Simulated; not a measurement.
```xyz
8
Lattice="3.113 0.000 0.000 0.000 4.981 0.000 0.000 0.000 16.595" Properties=species:S:1:pos:R:3 subject="Bands by layer and vacuum level of the (100) face of wurtzite AlN (8-atom slab)" method="DFT, PBEsol, plane-wave PAW, scalar-relativistic; PAW set soft_1" program="unnamed code" settings_of_one_run="cutoff 420 eV, 8×6×1 k-mesh, Fermi-Dirac occupations, smearing width 0.02 eV, photon energies (21.2, 40.8, 1486.7, 9251.7) eV, gaussian fwhm 0.45 eV, lorentzian fwhm at zero 0.2 eV, lorentzian slope 0.08 eV per eV, sample temperature 77 K, light linear, emission gaussian fwhm 0.8 eV, emission angle 30 deg from the normal, DOS method Gaussian, spectral half width 0.1 eV, supercell matrix ([1, 0, 0], [0, 1, 0], [0, 0, 1]), primitive lattice ([3.113, 0.0, 0.0], [0.0, 4.981, 0.0], [0.0, 0.0, 16.594583]) Å, paw, PAW set soft 1" cost="2 runs, 44 s in all on 4 threads of Intel Xeon at 2.50GHz (Skylake/Cascade Lake), shared host (the runs of this entry)" notes="The program’s warnings: xc potential rough in thin density. These regions are too coarse for a count of the upper face’s surface states. The affinity uses the Kohn–Sham gap, which is too small, so the true affinity is lower and the true ionisation potential usually higher." ionisation_potential="5.77 eV" electron_affinity_kohn_sham="3.18 eV"
Al    3.113    2.384    9.774
N     3.113    0.634   10.055
Al    1.556    0.025    9.354
N     1.556    3.133    9.201
Al    1.556    2.516    7.240
N     1.556    0.643    7.394
Al    3.113   -0.106    6.820
N     3.113    3.124    6.540
```

[Logs are printed without paths, hosts, clocks, repeated set-up lines and the standing remarks that a program may print on its own settings, such as how far it seeks lower states.]

[Hosts, paths, dates, database ids (printed as entryN), source tags and the programs' standing remarks are cut or masked in the printed files.]

[Maps of the electrostatic potential energy from the program leave out the sawtooth potential of an applied field or a dipole correction, so their vacuum need not be flat; work functions include it.]
